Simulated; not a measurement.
# A convergence test on ZnSiAs2 (I-42d): k mesh of the density

Aim: see how gap, energy and time of ZnSiAs2 (I-42d) follow the k mesh of the density.

Method: DFT, LDA, plane waves, PAW; PAW set soft_1.

## Step 1: The structure

Symmetry: I-42d, No. 122, tetragonal system. The conventional cell has a = 5.607 Å, b = 5.607 Å, c = 10.939 Å, α = 90.00°, β = 90.00°, γ = 90.00°. Nearest to Zn lie 4 As at 2.45 Å. Si has 4 As at 2.37 Å nearest. Nearest to As lie 2 Si at 2.37 Å and 2 Zn at 2.45 Å. Farther neighbours are not listed.

The cell and positions are those that the Materials Project relaxed with its own functionals (PBE, PBE+U or r2SCAN), kept fixed.

## Step 2: k mesh of the density: 2×2×2

File input.yaml:

```yaml
crystal:
  lattice:
    - [-2.8034814401, 2.8034814401, 5.4693400406]
    - [2.8034814401, -2.8034814401, 5.4693400406]
    - [2.8034814401, 2.8034814401, -5.4693400406]
  atoms:
    - { symbol: Zn, position: [0.0, 0.0, 0.0] }
    - { symbol: Zn, position: [0.75, 0.25, 0.5] }
    - { symbol: Si, position: [0.5, 0.5, 0.0] }
    - { symbol: Si, position: [0.25, 0.75, 0.5] }
    - { symbol: As, position: [0.875, 0.86220828, 0.48720828] }
    - { symbol: As, position: [0.13779172, 0.625, 0.01279172] }
    - { symbol: As, position: [0.61220828, 0.125, 0.98720828] }
    - { symbol: As, position: [0.375, 0.38779172, 0.51279172] }
kpoints:
  mp_grid: { grid: [2, 2, 2] }
  band_path:
    path:
      - [0.0, 0.0, 0.0]
      - [0.0, 0.0, 0.5]
      - [0.25, 0.25, 0.25]
      - [0.0, 0.5, 0.0]
      - [0.5, 0.5, -0.5]
      - [0.3156849, 0.6843151, -0.3156849]
      - [-0.3156849, 0.3156849, 0.3156849]
      - [-0.1313698, 0.1313698, 0.5]
    npoints: 1
hamiltonian:
  xc: lda
  pseudopotentials: { kind: paw, paw: { folder: soft_1 }, xc_functional: pbe }
scf:
  occupations: { method: fixed }
  n_extra_bands: 6
output:
  eigenvalues: true
```

Command:

```bash
$ dft run input.yaml --threads 3 --pin off --max-ram 92160MiB --backend cuda --events-out ev --progress --plain --runs-dir out --devices 1 --max-vram 13GiB
```

Numbers of over 12 decimals in the logs are rounded to 6 here.

What it wrote:

```text
scf.n_extra_bands = 6 over 46 filled bands (N_el = 92.0): the run solves 52 bands
GPUs: using 1 of 1 available (devices: 1).
Engine: dft, x86_64-unknown-linux-gnu
Pseudopotentials: kind: paw
Pseudopotential: Zn, paw, valence charge 12, recommended cutoff 420 eV (normal), soft_1/Zn.paw
Pseudopotential: Si, paw, valence charge 4, recommended cutoff 420 eV (normal), soft_1/Si.paw
Pseudopotential: As, paw, valence charge 15, recommended cutoff 420 eV (normal), soft_1/As.paw
Functional definition: SPW92
  exchange = slater_x
  correlation = pw_c
concurrent solve slots: 2 of 3 are kept, ahead of what memory takes: no pass of the eigensolver takes more rounds on 2
device memory: the entry about to start is reckoned to put 3.3 GiB on a device that reports 61.3 GiB free (of which the cap on the GPU budget leaves the run 13.0 GiB)
GPU FFT provider: cuFFT
GPU libraries: cuBLAS 13.8.2, cuFFT 12.4.0, cuSOLVER 12.3.4
Crystal: 8 atoms, lattice volume = 171.945 Å³
Basis set: ecut = 420 eV, 3387 PW (Γ)
Bands: 52, of which v1, the nominal top of the filled ones, is band 46 counted from 1 (45 counted from 0)
Symmetry: 8 space group operations
Space group: I-42d (ITA 122), of the structure as read, at distance tolerance 5.6e-5 Å
k-points: 4 of 8
Non-local potential: Zn, projectors of the file, l = 0: 2, l = 1: 2, l = 2: 3, l = 3: 1
Non-local potential: Si, projectors of the file, l = 0: 2, l = 1: 2, l = 2: 1
Non-local potential: As, projectors of the file, l = 0: 2, l = 1: 2, l = 2: 3, l = 3: 1
PAW form: soft (Blöchl's): semilocal exchange-correlation on the pseudo side does not see the compensation charge
PAW frozen core: Zn, regenerated for the run's functional, and the local potential with it (the file was generated under x = pbe(κ = 0.804, μ = 0.219515), c = pbe(β = 0.066725))
PAW frozen core: Si, regenerated for the run's functional, and the local potential with it (the file was generated under x = pbe(κ = 0.804, μ = 0.219515), c = pbe(β = 0.066725))
PAW frozen core: As, regenerated for the run's functional, and the local potential with it (the file was generated under x = pbe(κ = 0.804, μ = 0.219515), c = pbe(β = 0.066725))
PAW one-centre angular grid: Zn, 590 points (default); XC on 64 Gauss nodes
PAW one-centre angular grid: Si, 110 points (default); XC on 64 Gauss nodes
PAW one-centre angular grid: As, 590 points (default); XC on 64 Gauss nodes
Initial density: superposition of atomic densities (chi_scale 0.1, normalization cell, long waves kept (reshape's long-wave potential 0.02 eV rms))
Initial wavefunctions: pseudopotential atomic-orbital guess
GPU buffer pool allocated for 110592 grid points (all kernels)
GPU transforms: local potential and band sums: pruned to the plane-wave sphere, on 45×45×45
Functional: x = slater, c = lda
SCF iter   1: F=—  HF=-26806.112879 eV  |F-HF|=—  |Δ(HF+E_count)|=         —  Δρ=3.99e-2  dr2=2.23e0  ethr=3.10e-3  ⟨swp⟩=5.0  Hψ=750  notcnv=0  defer=13
preconditioner: auto → Resta (q_TF=auto, 2.458 Å⁻¹)  ε∞=5.9  [insulator: Δε(μ)=1.034 eV  Ē_g=9.203 eV  n_scr=36 (ndim 8)  ℏωp=20.4 eV  f_vac=0.000  ε∞_Penn≈5.9]
SCF iter   2: F=—  HF=-26805.678964 eV  |F-HF|=—  |Δ(HF+E_count)|=   4.34e-1  Δρ=2.09e-2  dr2=6.77e-1  ethr=2.42e-3  ⟨swp⟩=2.0  Hψ=306  notcnv=0  defer=13
SCF iter   3: F=—  HF=-26805.587205 eV  |F-HF|=—  |Δ(HF+E_count)|=   9.18e-2  Δρ=1.44e-2  dr2=2.14e-1  ethr=7.36e-4  ⟨swp⟩=2.0  Hψ=300  notcnv=0  defer=14
SCF iter   4: F=—  HF=-26805.478947 eV  |F-HF|=—  |Δ(HF+E_count)|=   1.08e-1  Δρ=3.28e-3  dr2=1.38e-2  ethr=2.33e-4  ⟨swp⟩=2.5  Hψ=348  notcnv=0  defer=14
SCF iter   5: F=—  HF=-26805.478492 eV  |F-HF|=—  |Δ(HF+E_count)|=   4.55e-4  Δρ=4.45e-4  dr2=4.65e-4  ethr=1.50e-5  ⟨swp⟩=2.5  Hψ=293  notcnv=0  defer=16
SCF iter   6: F=—  HF=-26805.478719 eV  |F-HF|=—  |Δ(HF+E_count)|=   2.27e-4  Δρ=2.67e-4  dr2=1.12e-4  ethr=5.06e-7  ⟨swp⟩=2.0  Hψ=382  notcnv=0  defer=16
SCF iter   7: F=—  HF=-26805.478613 eV  |F-HF|=—  |Δ(HF+E_count)|=   1.06e-4  Δρ=8.65e-5  dr2=1.26e-5  ethr=1.22e-7  ⟨swp⟩=2.0  Hψ=385  notcnv=0  defer=12
SCF iter   8: F=—  HF=-26805.478783 eV  |F-HF|=—  |Δ(HF+E_count)|=   1.69e-4  Δρ=3.18e-5  dr2=7.14e-7  ethr=1.37e-8  ⟨swp⟩=2.0  Hψ=385  notcnv=0  defer=7
SCF iter   9: F=-26805.478783 eV  HF=-26805.478783 eV  |F-HF|=5.25e-9  |Δ(HF+E_count)|=   8.76e-7  Δρ=5.50e-6  dr2=3.47e-8  ethr=1.09e-10  ⟨swp⟩=11.0  Hψ=900  notcnv=0
SCF 1 converged in 9 iterations: F = -26805.478783 eV  dr2 = 3.47e-8
[...]
device memory: the entry about to start is reckoned to put 3.6 GiB on a device that reports 62.5 GiB free (of which the cap on the GPU budget leaves the run 13.0 GiB)
NSCF: frozen V_eff on 8 k-points
SCF converged after 9 iterations
Free energy (F): -26805.478783 eV
Harris-Foulkes:  -26805.478783 eV  (|F-HF|=5.25e-9)
Internal energy: -26805.478783 eV  (E = F + TS)
E sigma→0 (E₀):  -26805.478783 eV
Fermi energy:    7.395956 eV
--- Per-component energies (eV) ---
  E_band       = -1046.625866
  E_kinetic    = 772.116180
  E_local      = -13284.596742  (includes V_loc(G=0)·N_el)
  E_nonlocal   = 129.761163
  E_hartree    = 6576.747467
  E_xc         = -548.993325
  E_vxc        = -496.259063  (∫ρ·V_xc dr)
  E_paw        = -12348.612028  (= ΣΔE_a)
  E_vpaw       = -1321.147468  (= ΣTr[D̂ρ^β])
  E_aug_tail   = -0.000474  (compensation charges beyond the density's cutoff)
  E_ewald      = -8113.484890
  E_core_change = 11.583865  (= ΣΔE_core)
  E_smearing   = -0.000000  (= −TS)
  E_closure    = -0.000000  (closes the sum)
  Σ components = -26805.478783   (vs F -26805.478783, Δ=0.00e0)
--- Band table (eV) ---
  k-point 0: bands = [... 42 lower, 4.9799, 7.2587, 7.2587, 7.3960, 8.3221, 8.4429, 9.0138, 10.3124, ... 2 higher]
  k-point 1: bands = [... 42 lower, 6.2497, 6.2497, 6.7490, 6.7490, 8.4943, 8.4943, 10.0137, 10.0137, ... 2 higher]
  k-point 2: bands = [... 42 lower, 5.0435, 5.5893, 5.8575, 6.5114, 9.7572, 9.8799, 9.9782, 10.9843, ... 2 higher]
  k-point 3: bands = [... 42 lower, 5.4488, 5.4488, 6.1912, 6.1912, 8.6134, 8.6134, 8.8010, 8.8010, ... 2 higher]
```

Run time: 8.8 s. Hardware: 1 × NVIDIA H100 80GB HBM3 (shared by 6 runs) with 3 threads of AMD EPYC 7R13 (Zen 3), shared host; peak memory 0.93 GiB; 3.8 s of CPU time.

In the SCF lines HF is the Harris–Foulkes energy and dr2 the Hartree energy of the density residual, in eV; the loop may stop once dr2 is under the threshold and the program's other checks hold. Hψ counts applications of the Hamiltonian.

This step gave:

| Property | Result |
| --- | --- |
| gap | 0.9261 eV |
| valence top at | Γ |
| conduction bottom at | Γ |
| least direct gap | 0.9261 eV |

The gap is direct, at Γ.

## Step 3: k mesh of the density: 4×4×4

input.yaml: that of step 2 with these lines changed.

```diff
@@ -15,3 +15,3 @@
 kpoints:
-  mp_grid: { grid: [2, 2, 2] }
+  mp_grid: { grid: [4, 4, 4] }
   band_path:
```

What it wrote:

```text
[...]
GPUs: using 1 of 1 available (devices: 1).
[...]
GPU FFT provider: cuFFT
GPU libraries: cuBLAS 13.8.2, cuFFT 12.4.0, cuSOLVER 12.3.4
Crystal: 8 atoms, lattice volume = 171.945 Å³
Basis set: ecut = 420 eV, 3387 PW (Γ)
Bands: 52, of which v1, the nominal top of the filled ones, is band 46 counted from 1 (45 counted from 0)
Symmetry: 8 space group operations
[...]
--- Band table (eV; the first three rows and the last of 13) ---
  k-point 0: bands = [... 42 lower, 4.9630, 7.2395, 7.2395, 7.3720, 8.3123, 8.4416, 9.0092, 10.3090, ... 2 higher]
  k-point 1: bands = [... 42 lower, 5.3394, 5.7388, 6.1358, 7.0379, 9.0850, 9.5227, 10.0077, 10.7427, ... 2 higher]
  k-point 2: bands = [... 42 lower, 6.2315, 6.2315, 6.7274, 6.7274, 8.4876, 8.4876, 10.0092, 10.0092, ... 2 higher]
  k-point 12: bands = [... 42 lower, 5.4370, 5.4370, 6.1688, 6.1688, 8.6110, 8.6110, 8.7941, 8.7941, ... 2 higher]
[key lines of the parts left out:]
SCF converged after 9 iterations
Free energy (F): -26805.912185 eV
Fermi energy:    7.372007 eV
```

It took 6.1 s on 1 × NVIDIA H100 80GB HBM3 (shared by 6 runs) with 3 threads; peak memory 0.94 GiB; 5.6 s of CPU time.

This step gave:

```
gap                  : 0.9403 eV
valence top at       : Γ
conduction bottom at : Γ
least direct gap     : 0.9403 eV
```

The gap is 0.940 eV, +0.014 eV from the run before at this level.

## Step 4: k mesh of the density: 6×6×6 (the default)

input.yaml, the sections that differ from step 3:

```yaml
kpoints:
  mp_grid: { grid: [6, 6, 6] }
  band_path:
    path:
      - [[0.0, 0.0, 0.0], [0.0, 0.0, 0.5], [0.25, 0.25, 0.25], [0.0, 0.5, 0.0], [0.0, 0.0, 0.0], [0.5, 0.5, -0.5], [0.3156849, 0.6843151, -0.3156849]]
      - [[-0.3156849, 0.3156849, 0.3156849], [0.0, 0.0, 0.0]]
      - [[0.0, 0.0, 0.5], [-0.1313698, 0.1313698, 0.5]]
      - [[0.5, 0.5, -0.1313698], [0.5, 0.5, -0.5]]
    npoints: 10
scf:
  occupations: { method: fermi_dirac, width: 0.02 }
  n_extra_bands: 6
output:
  eigenvalues: true
  write_density: true
  write_potential: true
  elf: true
  volumetric_format: npy
# crystal, hamiltonian: as in step 3
```

What it wrote:

```text
[...]
GPUs: using 1 of 1 available (devices: 1).
[...]
GPU FFT provider: cuFFT
GPU libraries: cuBLAS 13.8.2, cuFFT 12.4.0, cuSOLVER 12.3.4
Crystal: 8 atoms, lattice volume = 171.945 Å³
Basis set: ecut = 420 eV, 3387 PW (Γ)
Bands: 52, of which v1, the nominal top of the filled ones, is band 46 counted from 1 (45 counted from 0)
Symmetry: 8 space group operations
[...]
--- Band table (eV; the first three rows and the last of 30) ---
  k-point 0: bands = [... 42 lower, 4.9623, 7.2385, 7.2385, 7.3706, 8.3118, 8.4414, 9.0090, 10.3086, ... 2 higher]
  k-point 1: bands = [... 42 lower, 5.1708, 5.6474, 6.6810, 7.1483, 8.8436, 9.3442, 10.1480, 10.4132, ... 2 higher]
  k-point 2: bands = [... 42 lower, 5.5160, 5.6281, 6.2610, 6.9080, 9.2706, 9.4579, 9.6996, 10.5090, ... 2 higher]
  k-point 29: bands = [... 42 lower, 5.4363, 5.4363, 6.1679, 6.1679, 8.6108, 8.6108, 8.7937, 8.7937, ... 2 higher]
[key lines of the parts left out:]
SCF converged after 9 iterations
Free energy (F): -26805.925030 eV
Fermi energy:    7.841203 eV
```

Run time: 10 s. Hardware: 1 × NVIDIA H100 80GB HBM3 (shared by 6 runs) with 3 threads; peak memory 1 GiB.

Numbers from this step:

* gap: 0.9412 eV
* valence top at: Γ
* conduction bottom at: Γ
* least direct gap: 0.9412 eV

The gap is 0.941 eV, +0.001 eV from the run before at this level.

## Step 5: k mesh of the density: 8×8×8

input.yaml, the sections that differ from step 4:

```yaml
kpoints:
  mp_grid: { grid: [8, 8, 8] }
  band_path:
    path:
      - [0.0, 0.0, 0.0]
      - [0.0, 0.0, 0.5]
      - [0.25, 0.25, 0.25]
      - [0.0, 0.5, 0.0]
      - [0.5, 0.5, -0.5]
      - [0.3156849, 0.6843151, -0.3156849]
      - [-0.3156849, 0.3156849, 0.3156849]
      - [-0.1313698, 0.1313698, 0.5]
    npoints: 1
scf:
  occupations: { method: fixed }
  n_extra_bands: 6
output:
  eigenvalues: true
# crystal, hamiltonian: as in step 4
```

What it wrote:

```text
[...]
GPUs: using 1 of 1 available (devices: 1).
[...]
GPU FFT provider: cuFFT
GPU libraries: cuBLAS 13.8.2, cuFFT 12.4.0, cuSOLVER 12.3.4
Crystal: 8 atoms, lattice volume = 171.945 Å³
Basis set: ecut = 420 eV, 3387 PW (Γ)
Bands: 52, of which v1, the nominal top of the filled ones, is band 46 counted from 1 (45 counted from 0)
Symmetry: 8 space group operations
[...]
--- Band table (eV; the first three rows and the last of 59) ---
  k-point 0: bands = [... 42 lower, 4.9622, 7.2384, 7.2384, 7.3704, 8.3117, 8.4414, 9.0090, 10.3086, ... 2 higher]
  k-point 1: bands = [... 42 lower, 5.1468, 6.0360, 6.9537, 7.1881, 8.7341, 9.1488, 9.7735, 10.2842, ... 2 higher]
  k-point 2: bands = [... 42 lower, 5.3385, 5.7378, 6.1348, 7.0368, 9.0848, 9.5220, 10.0073, 10.7423, ... 2 higher]
  k-point 58: bands = [... 42 lower, 5.4362, 5.4362, 6.1677, 6.1677, 8.6108, 8.6108, 8.7937, 8.7937, ... 2 higher]
[key lines of the parts left out:]
SCF converged after 9 iterations
Free energy (F): -26805.926076 eV
Fermi energy:    7.370448 eV
```

Run time: 10 s. Hardware: 1 × NVIDIA H100 80GB HBM3 (shared by 6 runs) with 3 threads; peak memory 0.95 GiB; 11 s of CPU time.

This step gave:

| Quantity | Value |
| --- | --- |
| gap | 0.9413 eV |
| valence top at | Γ |
| conduction bottom at | Γ |
| least direct gap | 0.9413 eV |

The gap is 0.941 eV, as in the run before at this level.

## Step 6: The series

Differences are against the last row; a negative gap means that bands overlap, and a run with a band path holds that path's time. Times are wall times on 1 × NVIDIA H100 80GB HBM3 (shared by 6 runs) with 3 threads of AMD EPYC 7R13 (Zen 3), shared host, good to a factor of about two.

| k mesh of the density | gap (eV) | direct gap (eV) | gap error (eV) | energy error (meV/atom) | irreducible k | time |
| --- | --- | --- | --- | --- | --- | --- |
| 2×2×2 | 0.926 | 0.926 | −0.015 | +55.9 | 4 | 8.8 s |
| 4×4×4 | 0.940 | 0.940 | −0.001 | +1.7 | 13 | 6.1 s |
| 6×6×6 | 0.941 | 0.941 | −0.0001 | +0.1 | 30 | 10 s |
| 8×8×8 | 0.941 | 0.941 | +0.000 | +0.0 | 59 | 10 s |

## Step 7: What came out

```
2×2×2 : 0.926 eV
4×4×4 : 0.940 eV
6×6×6 : 0.941 eV
8×8×8 : 0.941 eV
```

The gap holds to 0.02 eV from 2×2×2 on, the cheapest setting tried. At 2×2×2 the gap is off by −0.015 eV and the energy by +56 meV/atom. The gap is read over the mesh and added points near the edges, so meshes differ mainly through the density and, for a hybrid, the exchange operator.

[Paths, hosts, dates, memory and timing lines, banners, echoed tables and standing remarks are left out of the program output.]

[Logs are printed without paths, hosts, clocks, repeated set-up lines and the standing remarks that a program may print on its own settings, such as how far it seeks lower states.]

[Runs of the session that timed out or met a known fault of the program may be left out.]

[Cells called generated may have been cut or substituted from an entry of the Crystallography Open Database or the Materials Project.]

[Hosts, paths, dates, database ids (printed as entryN), source tags and the programs' standing remarks are cut or masked in the printed files.]
